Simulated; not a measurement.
## GaN (F-43m): Cl_N, q = 0

How does the lattice of GaN (F-43m) respond to Cl_N at charge 0, and which states lie at the filling edge? The model is a cell of 54 host atoms with 1 N taken out and 1 Cl put in.

Main program and level: unnamed code; plane-wave PAW DFT, r2SCAN and PBEsol; relaxation and single points of a defect supercell.

### Step 1. Starting point

The cell holds 54 atoms: 27 Ga, 26 N and 1 Cl. Cell: a = 9.542 Å, b = 9.542 Å, c = 9.542 Å, α = 60.0°, β = 60.0°, γ = 60.0°. It derives from GaN (space group F-43m). Nearest the centre at fractional (0.417, 0.417, 0.417): Cl28 at 0.00 Å, Ga45 at 1.95 Å, Ga33 at 1.95 Å, Ga29 at 1.95 Å, Ga27 at 1.95 Å, N46 at 3.18 Å, N34 at 3.18 Å, N44 at 3.18 Å.

As a file:

```xyz
54
Lattice="0.0000 6.7473 6.7473 6.7473 0.0000 6.7473 6.7473 6.7473 0.0000" Properties=species:S:1:pos:R:3 pbc="T T T"
Ga    0.0000    0.0000    0.0000
N     1.1245    1.1245    1.1245
Ga    2.2491    2.2491    0.0000
N     3.3736    3.3736    1.1245
Ga    4.4982    4.4982    0.0000
N     5.6227    5.6227    1.1245
Ga    2.2491    0.0000    2.2491
N     3.3736    1.1245    3.3736
Ga    4.4982    2.2491    2.2491
N     5.6227    3.3736    3.3736
Ga    6.7473    4.4982    2.2491
N     7.8718    5.6227    3.3736
Ga    4.4982    0.0000    4.4982
N     5.6227    1.1245    5.6227
Ga    6.7473    2.2491    4.4982
N     7.8718    3.3736    5.6227
Ga    8.9964    4.4982    4.4982
N    10.1209    5.6227    5.6227
Ga    0.0000    2.2491    2.2491
N     1.1245    3.3736    3.3736
Ga    2.2491    4.4982    2.2491
N     3.3736    5.6227    3.3736
Ga    4.4982    6.7473    2.2491
N     5.6227    7.8718    3.3736
Ga    2.2491    2.2491    4.4982
N     3.3736    3.3736    5.6227
Ga    4.4982    4.4982    4.4982
Cl    5.6227    5.6227    5.6227
Ga    6.7473    6.7473    4.4982
N     7.8718    7.8718    5.6227
Ga    4.4982    2.2491    6.7473
N     5.6227    3.3736    7.8718
Ga    6.7473    4.4982    6.7473
N     7.8718    5.6227    7.8718
Ga    8.9964    6.7473    6.7473
N    10.1209    7.8718    7.8718
Ga    0.0000    4.4982    4.4982
N     1.1245    5.6227    5.6227
Ga    2.2491    6.7473    4.4982
N     3.3736    7.8718    5.6227
Ga    4.4982    8.9964    4.4982
N     5.6227   10.1209    5.6227
Ga    2.2491    4.4982    6.7473
N     3.3736    5.6227    7.8718
Ga    4.4982    6.7473    6.7473
N     5.6227    7.8718    7.8718
Ga    6.7473    8.9964    6.7473
N     7.8718   10.1209    7.8718
Ga    4.4982    4.4982    8.9964
N     5.6227    5.6227   10.1209
Ga    6.7473    6.7473    8.9964
N     7.8718    7.8718   10.1209
Ga    8.9964    8.9964    8.9964
N    10.1209   10.1209   10.1209
```

Screening for the image-charge correction: ε∞ = 6.00, ε0 = 10.56, computed on the host (DFPT, PBEsol, on the r2SCAN cell), and a cell off the functional's own equilibrium shifts the ionic part.

The cell's shortest repeat is 9.5 Å.

### Step 2. Relaxing the atoms, r2SCAN

Each atom starts 0.05 Å or so off its site in a random direction: a symmetric start keeps its symmetry, and would miss off-centre moves and Jahn–Teller distortions. Forces are taken on a 2×2×2 shifted mesh.

The input, q0.relax/input.yaml:

```yaml
crystal:
  lattice:
    - [0.0, 6.74729083, 6.74729083]
    - [6.74729083, 0.0, 6.74729083]
    - [6.74729083, 6.74729083, 0.0]
  atoms:
    - { symbol: Ga, position: [0.0, 0.0, 0.0] }
    - { symbol: "N", position: [0.08333333, 0.08333333, 0.08333333] }
    - { symbol: Ga, position: [0.0, 0.0, 0.33333333] }
    - { symbol: "N", position: [0.08333333, 0.08333333, 0.41666667] }
    - { symbol: Ga, position: [0.0, 0.0, 0.66666667] }
    - { symbol: "N", position: [0.08333333, 0.08333333, 0.75] }
    - { symbol: Ga, position: [0.0, 0.33333333, 0.0] }
    - { symbol: "N", position: [0.08333333, 0.41666667, 0.08333333] }
    - { symbol: Ga, position: [0.0, 0.33333333, 0.33333333] }
    - { symbol: "N", position: [0.08333333, 0.41666667, 0.41666667] }
    - { symbol: Ga, position: [0.0, 0.33333333, 0.66666667] }
    - { symbol: "N", position: [0.08333333, 0.41666667, 0.75] }
    - { symbol: Ga, position: [0.0, 0.66666667, 0.0] }
    - { symbol: "N", position: [0.08333333, 0.75, 0.08333333] }
    - { symbol: Ga, position: [0.0, 0.66666667, 0.33333333] }
    - { symbol: "N", position: [0.08333333, 0.75, 0.41666667] }
    - { symbol: Ga, position: [0.0, 0.66666667, 0.66666667] }
    - { symbol: "N", position: [0.08333333, 0.75, 0.75] }
    - { symbol: Ga, position: [0.33333333, 0.0, 0.0] }
    - { symbol: "N", position: [0.41666667, 0.08333333, 0.08333333] }
    - { symbol: Ga, position: [0.33333333, 0.0, 0.33333333] }
    - { symbol: "N", position: [0.41666667, 0.08333333, 0.41666667] }
    - { symbol: Ga, position: [0.33333333, 0.0, 0.66666667] }
    - { symbol: "N", position: [0.41666667, 0.08333333, 0.75] }
    - { symbol: Ga, position: [0.33333333, 0.33333333, 0.0] }
    - { symbol: "N", position: [0.41666667, 0.41666667, 0.08333333] }
    - { symbol: Ga, position: [0.33333333, 0.33333333, 0.33333333] }
    - { symbol: Cl, position: [0.41666667, 0.41666667, 0.41666667] }
    - { symbol: Ga, position: [0.33333333, 0.33333333, 0.66666667] }
    - { symbol: "N", position: [0.41666667, 0.41666667, 0.75] }
    - { symbol: Ga, position: [0.33333333, 0.66666667, 0.0] }
    - { symbol: "N", position: [0.41666667, 0.75, 0.08333333] }
    - { symbol: Ga, position: [0.33333333, 0.66666667, 0.33333333] }
    - { symbol: "N", position: [0.41666667, 0.75, 0.41666667] }
    - { symbol: Ga, position: [0.33333333, 0.66666667, 0.66666667] }
    - { symbol: "N", position: [0.41666667, 0.75, 0.75] }
    - { symbol: Ga, position: [0.66666667, 0.0, 0.0] }
    - { symbol: "N", position: [0.75, 0.08333333, 0.08333333] }
    - { symbol: Ga, position: [0.66666667, 0.0, 0.33333333] }
    - { symbol: "N", position: [0.75, 0.08333333, 0.41666667] }
    - { symbol: Ga, position: [0.66666667, 0.0, 0.66666667] }
    - { symbol: "N", position: [0.75, 0.08333333, 0.75] }
    - { symbol: Ga, position: [0.66666667, 0.33333333, 0.0] }
    - { symbol: "N", position: [0.75, 0.41666667, 0.08333333] }
    - { symbol: Ga, position: [0.66666667, 0.33333333, 0.33333333] }
    - { symbol: "N", position: [0.75, 0.41666667, 0.41666667] }
    - { symbol: Ga, position: [0.66666667, 0.33333333, 0.66666667] }
    - { symbol: "N", position: [0.75, 0.41666667, 0.75] }
    - { symbol: Ga, position: [0.66666667, 0.66666667, 0.0] }
    - { symbol: "N", position: [0.75, 0.75, 0.08333333] }
    - { symbol: Ga, position: [0.66666667, 0.66666667, 0.33333333] }
    - { symbol: "N", position: [0.75, 0.75, 0.41666667] }
    - { symbol: Ga, position: [0.66666667, 0.66666667, 0.66666667] }
    - { symbol: "N", position: [0.75, 0.75, 0.75] }
  host:
    repeats: [3, 3, 3]
    atoms:
      - { symbol: Ga, position: [0.0, 0.0, 0.0] }
      - { symbol: "N", position: [0.25, 0.25, 0.25] }
basis:
  ecutwfc: 500
  xc_grid: 2
hamiltonian:
  xc: r2scan
  pseudopotentials: { kind: paw, paw: { folder: soft_1 } }
kpoints:
  mp_grid: { grid: [2, 2, 2], shift: [0.5, 0.5, 0.5] }
scf:
  occupations: { method: fixed }
  max_iter: 100
output:
  forces: true
  charged_corrections:
    epsilon: 6.0
    static_epsilon: 10.56
    defect_position: [0.416667, 0.416667, 0.416667]
relax:
  f_tol: 0.02
  max_steps: 80
  random_displacement: { amplitude: 0.05, seed: 5432 }
checkpoint:
  write: "../q0.relax.run"
  compress: false
  write_wavefunctions: true
  write_every: 100000
```

Launch:

```bash
$ dft run input.yaml --threads 4 --pin off --max-ram 15073MiB --backend cpu --events-out ev --progress --plain --runs-dir out
```

Numbers of over 12 decimals in the logs are rounded to 6 here.

The log of the run:

```text
[... repeated set-up lines and file paths are left out, and long positions are rounded to six places ...]
Engine: dft, x86_64-unknown-linux-gnu
Pseudopotentials: kind: paw
Pseudopotential: Ga, paw, valence charge 13, recommended cutoff 500 eV (meta_gga), soft_1/Ga.paw
Pseudopotential: N, paw, valence charge 5, recommended cutoff 500 eV (meta_gga), soft_1/N.paw
Pseudopotential: Cl, paw, valence charge 7, recommended cutoff 500 eV (meta_gga), soft_1/Cl.paw
Functional definition: r2SCAN
  parameter k0 = 0.174
  parameter k1 = 0.065
  parameter a1 = 4.9479
  exchange = r2scan_x(k0 = k0, k1 = k1, a1 = a1)
  correlation = r2scan_c
Crystal: 54 atoms, lattice volume = 614.353 Å³
Basis set: ecut = 500 eV, 15593 PW (Γ), exchange–correlation on 144×144×144 points (8 copies of the dense FFT grid, shifted against one another)
Bands: 298, of which v1, the nominal top of the filled ones, is band 244 counted from 1 (243 counted from 0)
Symmetry: 1 space group operations
k-points: 4 of 8 (time reversal used)
Non-local potential: Ga, projectors of the file, l = 0: 2, l = 1: 2, l = 2: 3, l = 3: 1
Non-local potential: N, projectors of the file, l = 0: 2, l = 1: 2, l = 2: 1
Non-local potential: Cl, projectors of the file, l = 0: 2, l = 1: 2, l = 2: 1
PAW form: soft (Blöchl's): semilocal exchange-correlation on the pseudo side does not see the compensation charge
PAW frozen core: Ga, regenerated for the run's functional (the file was generated under x = pbe(κ = 0.804, μ = 0.219515), c = pbe(β = 0.066725))
PAW frozen core: N, regenerated for the run's functional (the file was generated under x = pbe(κ = 0.804, μ = 0.219515), c = pbe(β = 0.066725))
PAW frozen core: Cl, regenerated for the run's functional (the file was generated under x = pbe(κ = 0.804, μ = 0.219515), c = pbe(β = 0.066725))
PAW one-centre angular grid: Ga, 590 points (default); XC on 160 Gauss nodes
PAW one-centre angular grid: N, 302 points (default); XC on 160 Gauss nodes
PAW one-centre angular grid: Cl, 302 points (default); XC on 160 Gauss nodes
Initial density: superposition of atomic densities (chi_scale 0.1, normalization cell, long waves kept (reshape's long-wave potential 0.07 eV rms))
Initial wavefunctions: pseudopotential atomic-orbital guess
Functional: x = r2scan, c = r2scan; τ floored in thin density (d = 2e-4 eV/Å³)
SCF iter   1: F=—  HF=-113465.031388 eV  |F-HF|=—  |Δ(HF+E_count)|=         —  Δρ=1.18e-1  dr2=8.78e1  dr2_τ=8.06e0  ethr=3.10e-3  ⟨swp⟩=5.0  Hψ=3186  notcnv=0  defer=200
preconditioner: auto → Resta (q_TF=auto, 2.626 Å⁻¹)  ε∞=4.4  [insulator: Δε(μ)=0.586 eV  Ē_g=17.909 eV  n_scr=168 (ndim 8)  ℏωp=33.1 eV  f_vac=0.000  ε∞_Penn≈4.4]
SCF iter   2: F=—  HF=-113446.211857 eV  |F-HF|=—  |Δ(HF+E_count)|=    1.88e1  Δρ=5.18e-2  dr2=9.97e0  dr2_τ=1.30e0  ethr=3.10e-3  ⟨swp⟩=4.0  Hψ=2338  notcnv=0  defer=205
SCF iter   3: F=—  HF=-113446.809212 eV  |F-HF|=—  |Δ(HF+E_count)|=   5.97e-1  Δρ=1.96e-2  dr2=1.63e0  dr2_τ=1.05e-1  ethr=2.04e-3  ⟨swp⟩=3.0  Hψ=1599  notcnv=0  defer=205
SCF iter   4: F=—  HF=-113446.725819 eV  |F-HF|=—  |Δ(HF+E_count)|=   8.34e-2  Δρ=3.72e-3  dr2=6.68e-2  dr2_τ=9.03e-3  ethr=3.35e-4  ⟨swp⟩=2.8  Hψ=2138  notcnv=0  defer=208
SCF iter   5: F=—  HF=-113446.759026 eV  |F-HF|=—  |Δ(HF+E_count)|=   3.32e-2  Δρ=2.36e-3  dr2=1.88e-2  dr2_τ=7.69e-4  ethr=1.37e-5  ⟨swp⟩=2.8  Hψ=1980  notcnv=0  defer=208
SCF iter   6: F=—  HF=-113446.755171 eV  |F-HF|=—  |Δ(HF+E_count)|=   3.85e-3  Δρ=4.65e-4  dr2=1.67e-3  dr2_τ=1.21e-4  ethr=3.86e-6  ⟨swp⟩=2.0  Hψ=2057  notcnv=0  defer=208
SCF iter   7: F=—  HF=-113446.754409 eV  |F-HF|=—  |Δ(HF+E_count)|=   7.63e-4  Δρ=1.34e-4  dr2=8.35e-5  dr2_τ=7.54e-6  ethr=3.42e-7  ⟨swp⟩=2.0  Hψ=2155  notcnv=0  defer=208
SCF iter   8: F=—  HF=-113446.754499 eV  |F-HF|=—  |Δ(HF+E_count)|=   9.07e-5  Δρ=7.15e-5  dr2=2.75e-5  dr2_τ=4.28e-6  ethr=2.05e-9  ⟨swp⟩=5.2  Hψ=4199  notcnv=0
SCF iter   9: F=-113446.754503 eV  HF=-113446.754504 eV  |F-HF|=2.83e-7  |Δ(HF+E_count)|=   4.44e-6  Δρ=1.97e-5  dr2=1.87e-6  dr2_τ=1.46e-7  ethr=2.05e-9  ⟨swp⟩=4.8  Hψ=4116  notcnv=0
SCF 1 converged in 9 iterations: F = -113446.754503 eV  dr2 = 1.87e-6
  greatest PAW one-centre occupation: 0.994 electrons in one spin orbital (limit 2), on the Ga atom at site 40 (counted from 0), in its partial waves of l = 2
relax step   1: F+E_penalty+E_count = -113446.75450340 eV  Δ(F+E_penalty+E_count) = +0.000e0 eV  max|allowed force component| = 7.160e0 eV/Å  Δτ_max = 0.0000 Å  (9 SCF iters, dr2 threshold 1.00e-5 eV, accepted)
[... the SCF cycles and remarks between the steps are left out from here to the last step ...]
relax step   2: F+E_penalty+E_count = -113452.56076310 eV  Δ(F+E_penalty+E_count) = -5.806e0 eV  max|allowed force component| = 3.064e0 eV/Å  Δτ_max = 0.1981 Å  (7 SCF iters, dr2 threshold 1.00e-4 eV, accepted)
relax step   3: F+E_penalty+E_count = -113454.24819257 eV  Δ(F+E_penalty+E_count) = -1.687e0 eV  max|allowed force component| = 1.983e0 eV/Å  Δτ_max = 0.2000 Å  (6 SCF iters, dr2 threshold 1.00e-4 eV, accepted)
relax step   4: F+E_penalty+E_count = -113455.12954841 eV  Δ(F+E_penalty+E_count) = -8.814e-1 eV  max|allowed force component| = 5.347e-1 eV/Å  Δτ_max = 0.1709 Å  (6 SCF iters, dr2 threshold 1.00e-4 eV, accepted)
relax step   5: F+E_penalty+E_count = -113455.18816357 eV  Δ(F+E_penalty+E_count) = -5.862e-2 eV  max|allowed force component| = 5.496e-1 eV/Å  Δτ_max = 0.1787 Å  (7 SCF iters, dr2 threshold 2.08e-5 eV, accepted)
relax step   6: F+E_penalty+E_count = -113455.25293486 eV  Δ(F+E_penalty+E_count) = -6.477e-2 eV  max|allowed force component| = 2.450e-1 eV/Å  Δτ_max = 0.2000 Å  (7 SCF iters, dr2 threshold 2.20e-5 eV, accepted)
relax step   7: F+E_penalty+E_count = -113455.28953437 eV  Δ(F+E_penalty+E_count) = -3.660e-2 eV  max|allowed force component| = 1.634e-1 eV/Å  Δτ_max = 0.0677 Å  (7 SCF iters, dr2 threshold 1.19e-5 eV, accepted)
relax step   8: F+E_penalty+E_count = -113455.32743304 eV  Δ(F+E_penalty+E_count) = -3.790e-2 eV  max|allowed force component| = 4.338e-1 eV/Å  Δτ_max = 0.1262 Å  (7 SCF iters, dr2 threshold 5.31e-6 eV, accepted)
relax step   9: F+E_penalty+E_count = -113455.24064760 eV  Δ(F+E_penalty+E_count) = +8.679e-2 eV  max|allowed force component| = 1.017e0 eV/Å  Δτ_max = 0.1805 Å  (6 SCF iters, dr2 threshold 8.37e-5 eV, rejected (line search))
relax step  10: F+E_penalty+E_count = -113455.40076923 eV  Δ(F+E_penalty+E_count) = -7.334e-2 eV  max|allowed force component| = 3.825e-1 eV/Å  Δτ_max = 0.0317 Å  (10 SCF iters, accepted)
relax step  11: F+E_penalty+E_count = -113455.38510579 eV  Δ(F+E_penalty+E_count) = +1.566e-2 eV  max|allowed force component| = 5.016e-1 eV/Å  Δτ_max = 0.1000 Å  (6 SCF iters, dr2 threshold 1.00e-4 eV, rejected (line search))
relax step  12: F+E_penalty+E_count = -113455.48154335 eV  Δ(F+E_penalty+E_count) = -8.077e-2 eV  max|allowed force component| = 1.040e-1 eV/Å  Δτ_max = 0.0415 Å  (9 SCF iters, accepted)
relax step  13: F+E_penalty+E_count = -113455.48521465 eV  Δ(F+E_penalty+E_count) = -3.671e-3 eV  max|allowed force component| = 5.447e-2 eV/Å  Δτ_max = 0.0130 Å  (6 SCF iters, dr2 threshold 8.01e-7 eV, accepted)
relax step  14: F+E_penalty+E_count = -113455.48575653 eV  Δ(F+E_penalty+E_count) = -5.419e-4 eV  max|allowed force component| = 2.238e-2 eV/Å  Δτ_max = 0.0060 Å  (7 SCF iters, accepted)
SCF iter   1: F=—  HF=-113455.485875 eV  |F-HF|=—  |Δ(HF+E_count)|=         —  Δρ=4.33e-4  dr2=1.26e-3  dr2_τ=6.25e-4  ethr=1.33e-6  ⟨swp⟩=4.0  Hψ=2708  notcnv=0  defer=208
SCF iter   2: F=—  HF=-113455.486004 eV  |F-HF|=—  |Δ(HF+E_count)|=   1.29e-4  Δρ=2.00e-4  dr2=1.17e-4  dr2_τ=6.41e-6  ethr=2.59e-7  ⟨swp⟩=2.0  Hψ=2281  notcnv=0  defer=197
SCF iter   3: F=—  HF=-113455.485996 eV  |F-HF|=—  |Δ(HF+E_count)|=   8.30e-6  Δρ=6.05e-5  dr2=1.61e-5  dr2_τ=1.79e-6  ethr=2.39e-8  ⟨swp⟩=2.0  Hψ=1896  notcnv=0  defer=197
SCF iter   4: F=—  HF=-113455.485945 eV  |F-HF|=—  |Δ(HF+E_count)|=   5.14e-5  Δρ=1.75e-5  dr2=2.11e-6  dr2_τ=1.10e-7  ethr=3.30e-9  ⟨swp⟩=2.0  Hψ=1899  notcnv=0  defer=197
SCF iter   5: F=—  HF=-113455.485946 eV  |F-HF|=—  |Δ(HF+E_count)|=   8.47e-7  Δρ=7.88e-6  dr2=3.46e-7  dr2_τ=1.14e-8  ethr=4.33e-10  ⟨swp⟩=2.0  Hψ=1971  notcnv=0  defer=197
SCF iter   6: F=-113455.485945 eV  HF=-113455.485945 eV  |F-HF|=5.26e-8  |Δ(HF+E_count)|=   6.87e-8  Δρ=2.48e-6  dr2=4.57e-8  dr2_τ=4.97e-9  ethr=2.05e-11  ⟨swp⟩=5.0  Hψ=4095  notcnv=0
SCF 15 converged in 6 iterations: F = -113455.485945 eV  dr2 = 4.57e-8
relax step  15: F+E_penalty+E_count = -113455.48594543 eV  Δ(F+E_penalty+E_count) = -1.889e-4 eV  max|allowed force component| = 1.604e-2 eV/Å  Δτ_max = 0.0060 Å  (6 SCF iters, accepted)
NSCF: frozen V_eff on 4 k-points
the band table was solved once a step of the walk had ended and its energy, with any forces and stress, was formed, with the checks that follow a solve (4819 applications of the Hamiltonian). They found nothing against the state; [...]
iter 1 solved again at ethr=9.35e-12 eV; its pass at ethr=3.10e-3 eV (dr2=4.56e-8 eV) is discarded
SCF iter   1: F=—  HF=-113455.485945 eV  |F-HF|=—  |Δ(HF+E_count)|=         —  Δρ=2.48e-6  dr2=4.57e-8  dr2_τ=4.97e-9  ethr=9.35e-12  ⟨swp⟩=1.0  Hψ=3312  notcnv=0
SCF iter   2: F=-113455.485945 eV  HF=-113455.485945 eV  |F-HF|=1.40e-9  |Δ(HF+E_count)|=   1.25e-8  Δρ=1.32e-6  dr2=1.28e-8  dr2_τ=6.55e-10  ethr=9.35e-12  ⟨swp⟩=4.0  Hψ=3706  notcnv=0
SCF 16 converged in 2 iterations: F = -113455.485945 eV  dr2 = 1.28e-8
NSCF: frozen V_eff on 4 k-points
the band table was solved once a step of the walk had ended and its energy, with any forces and stress, was formed, with the checks that follow a solve (3576 applications of the Hamiltonian). They found nothing against the state; [...]
SCF converged after 2 iterations
Free energy (F): -113455.485945 eV
Harris-Foulkes:  -113455.485945 eV  (|F-HF|=1.40e-9)
Internal energy: -113455.485945 eV  (E = F + TS)
E sigma→0 (E₀):  -113455.485945 eV
Fermi energy:    12.591207 eV
--- Per-component energies (eV) ---
  E_band       = -323.057836
  E_kinetic    = 6542.722416
  E_local      = -38489.785626  (includes V_loc(G=0)·N_el)
  E_nonlocal   = -1436.512230
  E_hartree    = 24433.517934
  E_xc         = -3183.219443
  E_vxc        = -3839.847416  (∫ρ·V_xc dr)
  E_paw        = -58349.087577  (= ΣΔE_a)
  E_vpaw       = -12175.268723  (= ΣTr[D̂ρ^β])
  E_aug_tail   = 0.000669  (compensation charges beyond the density's cutoff)
  E_vtau       = 208.596210  (kinetic-family band-sum trace: ∫τ·v_τ [+ j·A + Jᵃ·Aᵃ] dr)
  E_ewald      = -42954.584232
  E_core_change = -18.537856  (= ΣΔE_core)
  E_smearing   = -0.000000  (= −TS)
  E_closure    = 0.000000  (closes the sum)
  Σ components = -113455.485945   (vs F -113455.485945, Δ=0.00e0)
--- Forces (eV/Å), atoms counted from 1 ---
  atom   1  Ga    -0.00125505    -0.00226327    -0.00193346
  atom   2  N      0.00394631     0.00206529     0.00398847
  [... 24 atoms left out ...]
  atom  27  Ga    -0.00344541    -0.00018046     0.00033053
  atom  28  Cl    -0.00669820     0.00463182     0.00450895
  atom  29  Ga    -0.00009973     0.00417969    -0.00035329
  atom  30  N     -0.00171825    -0.00077089    -0.00072058
  [... 2 atoms left out ...]
  atom  33  Ga     0.00015924     0.00035989     0.00396821
  atom  34  N     -0.00052087     0.00044980    -0.00073309
  [... 5 atoms left out ...]
  atom  40  N     -0.00031917    -0.00094283     0.00019149
  [... 3 atoms left out ...]
  atom  44  N     -0.00030054    -0.00058878    -0.00072479
  atom  45  Ga    -0.01597884     0.01541384     0.01403615
  atom  46  N      0.00325191    -0.00032973    -0.00039669
  [... 8 atoms left out ...]
  max |Σ_I F_I| component: 1.23e-3 eV/Å
--- Band table (eV) ---
  k-point 0: bands = ["-8.3693", "-7.1358", "-6.7643", "-6.6763", [... 290 left out ...] "19.0911", "19.2505", "19.6831", "19.7505"]
  k-point 1: bands = ["-8.3636", "-7.0004", "-6.8609", "-6.7590", [... 290 left out ...] "18.7692", "19.0274", "19.3268", "19.5128"]
  [... further k-points left out ...]
--- Relaxed structure (15 steps of the walk, 13 accepted, 0 SCFs on fresh bases) ---
  F+E_penalty+E_count = -113455.48594543 eV   max|allowed force component| = 1.604e-2 eV/Å
  atoms:
    - { symbol: Ga, position: [0.000834, -0.000923, -0.001116] }
    - { symbol: N, position: [0.091096, 0.076783, 0.076600] }
    [... 24 atoms left out ...]
    - { symbol: Ga, position: [0.315146, 0.319681, 0.319496] }
    - { symbol: Cl, position: [0.427085, 0.413261, 0.413069] }
    - { symbol: Ga, position: [0.315034, 0.319614, 0.712250] }
    - { symbol: N, position: [0.416960, 0.417194, 0.750914] }
    [... 2 atoms left out ...]
    - { symbol: Ga, position: [0.315025, 0.712451, 0.319423] }
    - { symbol: N, position: [0.416964, 0.751094, 0.417002] }
    [... 5 atoms left out ...]
    - { symbol: N, position: [0.744033, 0.073073, 0.424561] }
    [... 3 atoms left out ...]
    - { symbol: N, position: [0.744040, 0.424744, 0.072886] }
    - { symbol: Ga, position: [0.757722, 0.302966, 0.302771] }
    - { symbol: N, position: [0.744249, 0.424705, 0.424521] }
    [... 8 atoms left out ...]
```

Wall time 15 min (4 threads of Intel Xeon Platinum 8259CL at 2.50GHz (Skylake/Cascade Lake), shared host); peak memory 5.3 GiB; 51 min of CPU time.

Relaxation path:

| step | energy less that of the first step (eV) | largest force component (eV/Å) |
| --- | --- | --- |
| 1 | 0.0000 | 7.1598 |
| 2 | -5.8063 | 3.0644 |
| 3 | -7.4937 | 1.9833 |
| 4 | -8.3750 | 0.5347 |
| 5 | -8.4337 | 0.5496 |
| 6 | -8.4984 | 0.2450 |
| 7 | -8.5350 | 0.1634 |
| 8 | -8.5729 | 0.4338 |
| 9 | -8.4861 | 1.0170 |
| 10 | -8.6463 | 0.3825 |
| 11 | -8.6306 | 0.5016 |
| 12 | -8.7270 | 0.1040 |
| 13 | -8.7307 | 0.0545 |
| 14 | -8.7313 | 0.0224 |
| 15 | -8.7314 | 0.0160 |

Relaxation steps 9, 11 were tried and not accepted.

The atoms that moved most (Å, from the sites as typed, ahead of the random displacement, the mean shift of all atoms taken out):

| atom | dx | dy | dz | length |
| --- | --- | --- | --- | --- |
| Ga45 | -0.408 | 0.407 | 0.408 | 0.706 |
| Ga33 | 0.218 | -0.218 | 0.183 | 0.359 |
| Ga29 | 0.218 | 0.183 | -0.218 | 0.359 |
| Ga27 | -0.183 | -0.217 | -0.217 | 0.357 |
| N40 | -0.013 | 0.012 | -0.111 | 0.113 |
| N44 | -0.013 | -0.111 | 0.012 | 0.113 |
| N46 | 0.110 | 0.013 | 0.013 | 0.112 |
| Ga3 | 0.060 | -0.060 | 0.064 | 0.106 |

The largest force component ends at 0.0160 eV/Å, within the tolerance of 0.02 eV/Å. The energy fell by 8.73 eV, counted from the randomly displaced start.

Neighbours of Cl28 at the end:

| atom | distance (Å) |
| --- | --- |
| Ga27 | 2.332 |
| Ga29 | 2.333 |
| Ga33 | 2.333 |
| Ga45 | 2.576 |
| N40 | 3.139 |
| N44 | 3.139 |
| N46 | 3.139 |
| N34 | 3.195 |
| N30 | 3.195 |
| N32 | 3.196 |
| N24 | 3.196 |
| N26 | 3.197 |
| N22 | 3.197 |

(Part 1 of 2 ends here.)

[Logs are printed without paths, hosts, clocks, repeated set-up lines and the standing remarks that a program may print on its own settings, such as how far it seeks lower states.]

[Hosts, paths, dates, database ids (printed as entryN), source tags and the programs' standing remarks are cut or masked in the printed files.]

[A defect's name tells the site on which it was built; relaxed atoms can leave that site.]

[For some hosts the program warned that the k-mesh of the response run may be too coarse for force constants and the static dielectric constant; such warnings are not shown here.]
